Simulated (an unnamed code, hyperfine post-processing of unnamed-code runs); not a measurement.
# NaMnCl3: working out a paramagnetic 23Na shift

A spin-polarised calculation (DFT, PBEsol+U, plane-wave PAW, default files (PAW set soft_2), collinear spin, scalar-relativistic; the unnamed code) with all Mn moments parallel (S = 2.5 each) puts a spin density ρ↑ − ρ↓ of 0.06091 e/Å³, counted along the moments, at one Na nucleus (10 Mn through links of 84° (3), 122 to 127° (6) and 140° (3)). Take g = 2, spin-only moments and Θ = 0 K (a pure Curie law); γ/2π of 23Na is 11.2688 MHz/T.

**Task.** Find the contact field, the hyperfine constant and the contact shift at 330 K and 400 K, supposing that the crystal is a paramagnet with these local moments at both.

1. A spin density ρ_s carries a moment density μB ρ_s, and the contact field is B_c = (2μ₀/3) μB ρ_s. For 1 e/Å³ that is 7.769 T, so B_c = 0.4732 T.

2. With H = A S·I summed over the ions, A = γB_c/(2πS) = 11.2688 × 0.4732 / 2.5 = 2.13 MHz.

3. In a field B0 the paramagnet reaches only a fraction of saturation, M/M_sat = g μB (S + 1) B0 / [3 k_B (T − Θ)]. At 330 K this is 4.7495e-03 per tesla, or 5.56 % at 11.7 T.

4. The shift is that fraction of B_c over B0, so B0 drops out: δ = 0.4732 × 4.7495e-03 × 10⁶ = 2250 ppm at 330 K.

5. At 400 K it scales by (330 − Θ)/(400 − Θ) = 0.825, to 1850 ppm.

6. The sign says that the spin at the nucleus is parallel to the Mn moments, as where half-filled orbitals delocalise onto the site. Over this level and the 2 others of the session's ladder with the same moment and an open gap (any hybrids aside), the field runs from 0.473 to 0.513 T. Orbital and pseudocontact parts are not included.

The run (unnamed code, SCF and fields at the nuclei, PBEsol+U, spin-polarised, NaMnCl3, 10 atoms, k-mesh 5×5×5, cutoff 420 eV) took 16 s on 4 threads of Arm Neoverse V1, shared host.

[Hosts, paths, dates, database ids (printed as entryN), source tags and the programs' standing remarks are cut or masked in the printed files.]
